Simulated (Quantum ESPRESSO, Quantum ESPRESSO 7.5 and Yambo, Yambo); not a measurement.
# How the form of the self-energy moves the gap of BN (Qingsongite)

Aim: compare treatments of exchange, screening and correlation for the gap of BN (Qingsongite).

Method: PBE and many-body steps on it, plane waves, in Quantum ESPRESSO 7.5 and Yambo 5.3.0.

### 1. The starting structure

The structure is cubic, space group F-43m (No. 216). Conventional cell: a = 3.615 Å, b = 3.615 Å, c = 3.615 Å, α = 90.00°, β = 90.00°, γ = 90.00°. Nearest to B lie 4 N at 1.57 Å. Nearest to N lie 4 B at 1.57 Å. Farther neighbours and most contacts between anions are not listed.

The cell and positions come from the Crystallography Open Database and are kept as given unless a step says otherwise.

### 2. Empty states on the mesh, 8×8×8 mesh, 79 bands

This step: Quantum ESPRESSO 7.5; DFT, PBE, plane waves, norm-conserving pseudopotentials.

The sums over transitions need many empty states on a uniform mesh; this step solves for them.

pw.in reads:

```
&control
  calculation = 'nscf'
  prefix = 'x'
  outdir = 'o'
  pseudo_dir = 'pseudo'
/
&system
  ibrav = 0
  nat = 2
  ntyp = 2
  ecutwfc = 72.0
  nbnd = 79
  force_symmorphic = .true.
/
&electrons
  conv_thr = 1e-9
  electron_maxstep = 80
  diago_full_acc = .true.
  diago_thr_init = 5e-6
/
ATOMIC_SPECIES
  B 10.81 B.upf
  N 14.007 N.upf
CELL_PARAMETERS angstrom
  -0.0000000000 1.8075000000 1.8075000000
  1.8075000000 0.0000000000 1.8075000000
  1.8075000000 1.8075000000 -0.0000000000
ATOMIC_POSITIONS crystal
  B 0.0000000000 0.0000000000 0.0000000000
  N 0.2500000000 0.2500000000 0.2500000000
K_POINTS automatic
  8 8 8 0 0 0
```

Command:

```console
> OMP_NUM_THREADS=1 mpirun -n 4 pw.x -nk 4 -in pw.in > pw.out
```

The log of the run:

```text
Program PWSCF v.7.5 starts

     This program is part of the open-source Quantum ESPRESSO suite
     for quantum simulation of materials; please cite
         "P. Giannozzi et al., J. Phys.:Condens. Matter 21 395502 (2009);
         "P. Giannozzi et al., J. Phys.:Condens. Matter 29 465901 (2017);
         "P. Giannozzi et al., J. Chem. Phys. 152 154105 (2020);
     in publications or presentations arising from this work. More details at

     Atomic positions and unit cell read from directory:
     o/x.save/

     Message from routine setup:
[...]
149.7216 149.7216 151.8788 151.8788 158.3925 164.2551 164.2551 164.8873
   167.0923 172.3756 172.3756 181.6263 183.3153 183.3153 189.5091 189.5091
   190.5634 191.9266 192.5663 192.5663 195.0415 195.0415 199.2534

          k = 0.2652 0.2652-0.2652 (   820 PWs)   bands (ev):

     [... further k-points ...]

     highest occupied, lowest unoccupied level (ev):    11.1555   15.6904

     XML data file, pseudopotentials, collected wavefunctions

=------------------------------------------------------------------------------=
   JOB DONE.
=------------------------------------------------------------------------------=
```

The job ended after 4.5 s (4 MPI ranks of Arm Neoverse V1, shared host; peak memory 0.19 GiB; 18 s of CPU time).

This step gave:

```
gap                                                           : 4.535 eV
k of the valence top                                          : 0, 0, 0
k of the conduction bottom                                    : 0, -0.5, -0.5
least direct gap                                              : 8.878 eV
k points computed                                             : 29
lowest point of the top converged band, above the valence top : 178.2516 eV
```

On this mesh the gap is 4.535 eV.

The density comes from a self-consistent run that is not shown.

### 3. Conversion and set-up

This step: Yambo 5.3.0; conversion and set-up on PBE, plane waves, norm-conserving pseudopotentials.

The states are converted to the many-body program's format and the q mesh is built.

Command:

```console
> (cd o/x.save; p2y > p2y.log; mv SAVE ../..); yambo > setup.log
```

The log of the run:

```text
 Yambo, version 5.3.0

 [02] CORE Variables Setup
 =========================

  [02.01] Unit cells
  ==================

  Cell kind             :  FCC
  Atoms in the cell     :  B  N
  number of B  atoms    :  1
  number of N  atoms    :  1

  List of atomic masses
  Mass of B     :  10.81000
  Mass of N     :  14.00700

  List of atomic coordinates    : [cc]
  B1       :  0.000000  0.000000  0.000000  order 1
  N1       :  1.707840  1.707840  1.707840  order 2

  Alat factors          :  3.415680  3.415680  3.415680 [a.u.]
  Direct lattice volume :  79.70059 [a.u.]
[...]
Q [ 1]         [rlu]:  0.000000  0.000000  0.000000
 Q [ 2]         [rlu]: -0.19961E-16 -0.19961E-16  0.12500
 Q [ 3]         [rlu]:  0.53430E-17  0.53430E-17  0.25000
[...]
Q [ 8]         [rlu]: -0.22413E-16  0.12500      0.37500
 Q [ 9]         [rlu]: -0.67428E-16  0.12500      0.50000
 Q [10]         [rlu]:  0.44825E-16  0.12500     -0.37500
     [... 17 further rows ...]
 Q [28]         [rlu]:  0.125000 -0.500000 -0.375000
 Q [29]         [rlu]:  0.250000 -0.500000 -0.250000

  [03.01] X indexes
  =================

   [03.01.01] Sigma indexes
   ========================

 [06] Game Over & Game summary
```

### 4. G0W0, Godby-Needs plasmon pole

G0W0 replaces the xc potential by the self-energy, built once from these orbitals. Only a window of levels is corrected, while the sums run over the empty bands that the input names.

This step: G0W0 on PBE, plane waves, norm-conserving pseudopotentials.

gw2.in reads:

```
HF_and_locXC
gw0
dyson
ppa
em1d
rim_cut
RandQpts= 1000000
RandGvec= 1 RL
EXXRLvcs= 72 Ry
VXCRLvcs= 288 Ry
Chimod= "HARTREE"
% BndsRnXp
 1 | 34 |
%
NGsBlkXp= 10.5 Ry
% LongDrXp
 1 | 1 | 1 |
%
% GbndRnge
 1 | 34 |
%
DysSolver= "n"
ExtendOut
PPAPntXp= 27.21138 eV
% QPkrange
 1 | 1 | 3 | 6 |
 21 | 21 | 3 | 6 |
%
```

Command:

```console
> OMP_NUM_THREADS=1 mpirun -n 4 yambo -F gw2.in -J gw2 -C gw2 > gw2.log
```

The log of the run:

```text
 Yambo, version 5.3.0

 [02] CORE Variables Setup
 =========================

  [... cell, symmetries and grids as in the set-up ...]

  [02.05] Energies & Occupations
  ==============================

  [X] === General ===
  [X] Electronic Temperature                        :  0.000000  0.000000 [eV K]
  [X] Bosonic    Temperature                        :  0.000000  0.000000 [eV K]
  [X] Finite Temperature mode                       : no
  [X] El. density                                   :  0.67737E+24 [cm-3]
  [X] Fermi Level                                   :  11.15554 [eV]

  [X] === Gaps and Widths ===
  [X] Conduction Band Min                           :  4.534823 [eV]
  [X] Valence Band Max                              :  0.000000 [eV]
  [X] Filled Bands                                  :   4
  [X] Empty Bands                                   :    5   79
  [X] Direct Gap                                    :  8.878135 [eV]
  [X] Direct Gap localized at k                     :  1
  [X] Indirect Gap                                  :  4.534823 [eV]
  [X] Indirect Gap between kpts                     :   1  21
  [X] Last valence band width                       :  6.499738 [eV]
  [X] 1st conduction band width                     :  6.083197 [eV]

 [03] Transferred momenta grid and indexing
 ==========================================

 IBZ Q-points                                      :  29
 BZ  Q-points                                      :   512

 K/Q-points units:
 rlu = crystal or reduced units; cc = cartesian coordinates; iku = interal k-units

 Q [ 1]         [rlu]:  0.000000  0.000000  0.000000
 Q [ 2]         [rlu]: -0.19961E-16 -0.19961E-16  0.12500
 Q [ 3]         [rlu]:  0.53430E-17  0.53430E-17  0.25000
 Q [ 4]         [rlu]: -0.70741E-17 -0.70741E-17  0.37500
 Q [ 5]         [rlu]: -0.10686E-16 -0.10686E-16 -0.50000
 Q [ 6]         [rlu]: -0.13995E-17  0.12500      0.12500
 Q [ 7]         [rlu]: -0.48728E-17  0.12500      0.25000
 Q [ 8]         [rlu]: -0.22413E-16  0.12500      0.37500
 Q [ 9]         [rlu]: -0.67428E-16  0.12500      0.50000
 Q [10]         [rlu]:  0.44825E-16  0.12500     -0.37500
     [... 17 further rows ...]
 Q [28]         [rlu]:  0.125000 -0.500000 -0.375000
 Q [29]         [rlu]:  0.250000 -0.500000 -0.250000

 [04] Coloumb potential Random Integration (RIM)
 ===============================================

  [04.01] RIM initialization
  ==========================

  * Diagonal components only detected *

  8 x (sBL volume)        :  0.048629 [a.u.]
  sBZ random points       :  1000000
  Points outside the sBZ  :   7987327
  RL volume               :  3.112276 [a.u.]
  Integrated volume       :  3.117214 [a.u.]

  [04.02] RIM integrals
  =====================

  Gamma point sphere radius             :  0.066209 [a.u.]
  Points outside the sphere             :   799513
  [Int_sBZ(q=0) 1/q^2]*(Vol_sBZ)^(-1/3) =:  7.764325
                                 should be <:  7.795600

  Summary of Coulomb integrals for non-metallic bands |Q|[au] RIM/Bare

  Q [1] 0.100000E-4 0.995988 * Q [2] 0.199133 1.066654
  Q [6] 0.229939 1.065697 * Q [12] 0.325183 1.027401
  Q [7] 0.381311 1.020783 * Q [3] 0.398266 1.018268
  Q [13] 0.459878 1.014976 * Q [11] 0.501141 1.012108
  Q [22] 0.514159 1.011863 * Q [8] 0.563233 1.010068
  Q [14] 0.597399 1.009284 * Q [4] 0.597399 1.009027
[...]
Q [27] 0.829057 1.005405 * Q [24] 0.860353 1.005108
  Q [26] 0.883098 1.005043 * Q [21] 0.919756 1.004671
  Q [28] 0.948063 1.004468 * Q [20] 0.975549 1.004343
  Q [29] 1.028319 1.004012

 [WARNING] [Xp] User bands 1-34 break level degeneracy

 [05] Dipoles
 ============

  [05.01] Setup: observables and procedures
  =========================================

 [06] Dynamic Dielectric Matrix (PPA)
 ====================================

 [WR./gw2//ndb.pp]---------------------------------------------------------------
  Brillouin Zone Q/K grids (IBZ/BZ)                :    29   512    29   512
  RL vectors                                       :  1211 [WF]
  Coulomb cutoff potential                         : none
  Electronic Temperature                           :  0.000000 [K]
  Bosonic    Temperature                           :  0.000000 [K]
  PPA    diel. fun.  energies                      : Perdew, Burke & Ernzerhof(X)+Perdew, Burke & Ernzerhof(C)
  wavefunctions                                    : Perdew, Burke & Ernzerhof(X)+Perdew, Burke & Ernzerhof(C)
  Global Gauge                                     : length
  X matrix size                                    :   59
  X band range                                     :    1   34
  X e/h energy range                               : -1.000000 -1.000000 [eV]
  X Time ordering                                  : R
  X Hxc Kernel                                     : HARTREE
  X Drude frequency                                :  0.000000  0.000000
  X poles                                          :  100.0000 [o/o]
  RL vectors in the sum                            :  1211
  [r,Vnl] included                                 : yes
  Field direction                                  :  0.577350E-5  0.577350E-5  0.577350E-5
  BZ energy Double Grid                            : no
  BZ energy DbGd points                            : 0
  BZ Q point size factor                           : -1.000000
  X Optical Averaged directions                    : none

 [07] Local Exchange-Correlation + Non-Local Fock
 ================================================

 [VXC] Plane waves :   6615
 [EXS] Plane waves :   893

 QP @ state[ 1 ] K range:  1  1
 QP @ state[ 1 ] b range:   3   6
 QP @ state[ 2 ] K range:  21  21
 QP @ state[ 2 ] b range:   3   6

 [xc] Functional : Perdew, Burke & Ernzerhof(X)+Perdew, Burke & Ernzerhof(C)
 [xc] LIBXC used to calculate xc functional
  PP Number of Atomic Species                      :  2
  NLCC RL compoments                               :   6615
  PP Number of Atomic Species                      :  2
  NLCC RL compoments                               :   6615

 [xc] E_xc :  -3.728796 [Ha]
      E_xc :  -7.457591 [Ry]

  Local XC kind (lXC) : Perdew, Burke & Ernzerhof(X)+Perdew, Burke & Ernzerhof(C)
  Non-Local XC kind (nlXC) : Hartree-Fock

  Corrections @ K [1] :  [eV]
 <3|nlXC|3> = -22.01824 -0.98243E-17 <3|lXC|3> = -18.51949 -0.75527E-15
 <4|nlXC|4> = -22.01825  0.13320E-16 <4|lXC|4> = -18.51949  0.94408E-16
 <5|nlXC|5> = -7.186728 -0.45786E-17 <5|lXC|5> = -13.77826  0.94408E-16
 <6|nlXC|6> = -7.186783  0.73712E-18 <6|lXC|6> = -13.77826 -0.18882E-15

  Corrections @ K [21] :  [eV]
 <3|nlXC|3> = -21.61563  0.15629E-16 <3|lXC|3> = -16.49614 -0.94408E-16
 <4|nlXC|4> = -21.61563  0.69161E-17 <4|lXC|4> = -16.49614 -0.18882E-15
 <5|nlXC|5> = -7.432430  0.25398E-17 <5|lXC|5> = -12.56992  0.13313E-15
 <6|nlXC|6> = -6.805022  0.99242E-18 <6|lXC|6> = -12.69598 -0.94408E-16

 [08] Dyson equation: Newton solver
 ==================================

  [08.01] G0W0 (W PPA)
  ====================

  [  GW  ] Bands range     :    1   34
  [GW/PPA] G damping       :  0.100000 [eV]

  QP @ state[ 1 ] K range:  1  1
  QP @ state[ 1 ] b range:   3   6
  QP @ state[ 2 ] K range:  21  21
  QP @ state[ 2 ] b range:   3   6

   Sc/G bands                                       :    1   34
   Sc/G damping                                     :  0.100000 ev
   Sc bands terminator                              : no
   Sx RL components                                 :   893

   QP @ state[ 1 ] K range                          :  1  1
   QP @ state[ 1 ] b range                          :   3   6
   QP @ state[ 2 ] K range                          :  21  21
   QP @ state[ 2 ] b range                          :   3   6
   GF energies kind                                 : Perdew, Burke & Ernzerhof(X)+Perdew, Burke & Ernzerhof(C)
   GF WF`s kind                                     : Perdew, Burke & Ernzerhof(X)+Perdew, Burke & Ernzerhof(C)
   Xs energies kind                                 : Perdew, Burke & Ernzerhof(X)+Perdew, Burke & Ernzerhof(C)
   Xs WF`s kind                                     : Perdew, Burke & Ernzerhof(X)+Perdew, Burke & Ernzerhof(C)

 [11] Game Over & Game summary
```

This step gave:

* G0W0 gap on the points computed: 5.889 eV
* starting gap on the mesh: 4.535 eV
* k of the valence top: 0, 0, 0
* k of the conduction bottom: 0, -0.5, -0.5
* least direct G0W0 gap on the computed points: 10.86 eV
* Z at the valence top: 0.8297
* Z at the conduction bottom: 0.8551

The gap on the mesh goes from 4.53 eV to 5.89 eV, a correction of +1.35 eV.

(Part 1 of 2 ends here.)

[Paths, hosts, dates, memory and timing lines, banners, echoed tables and standing remarks are left out of the program output.]

[Logs are printed without paths, hosts, clocks, repeated set-up lines and the standing remarks that a program may print on its own settings, such as how far it seeks lower states.]

[Runs of the session that timed out or met a known fault of the program may be left out.]

[Hosts, paths, dates, database ids (printed as entryN), source tags and the programs' standing remarks are cut or masked in the printed files.]
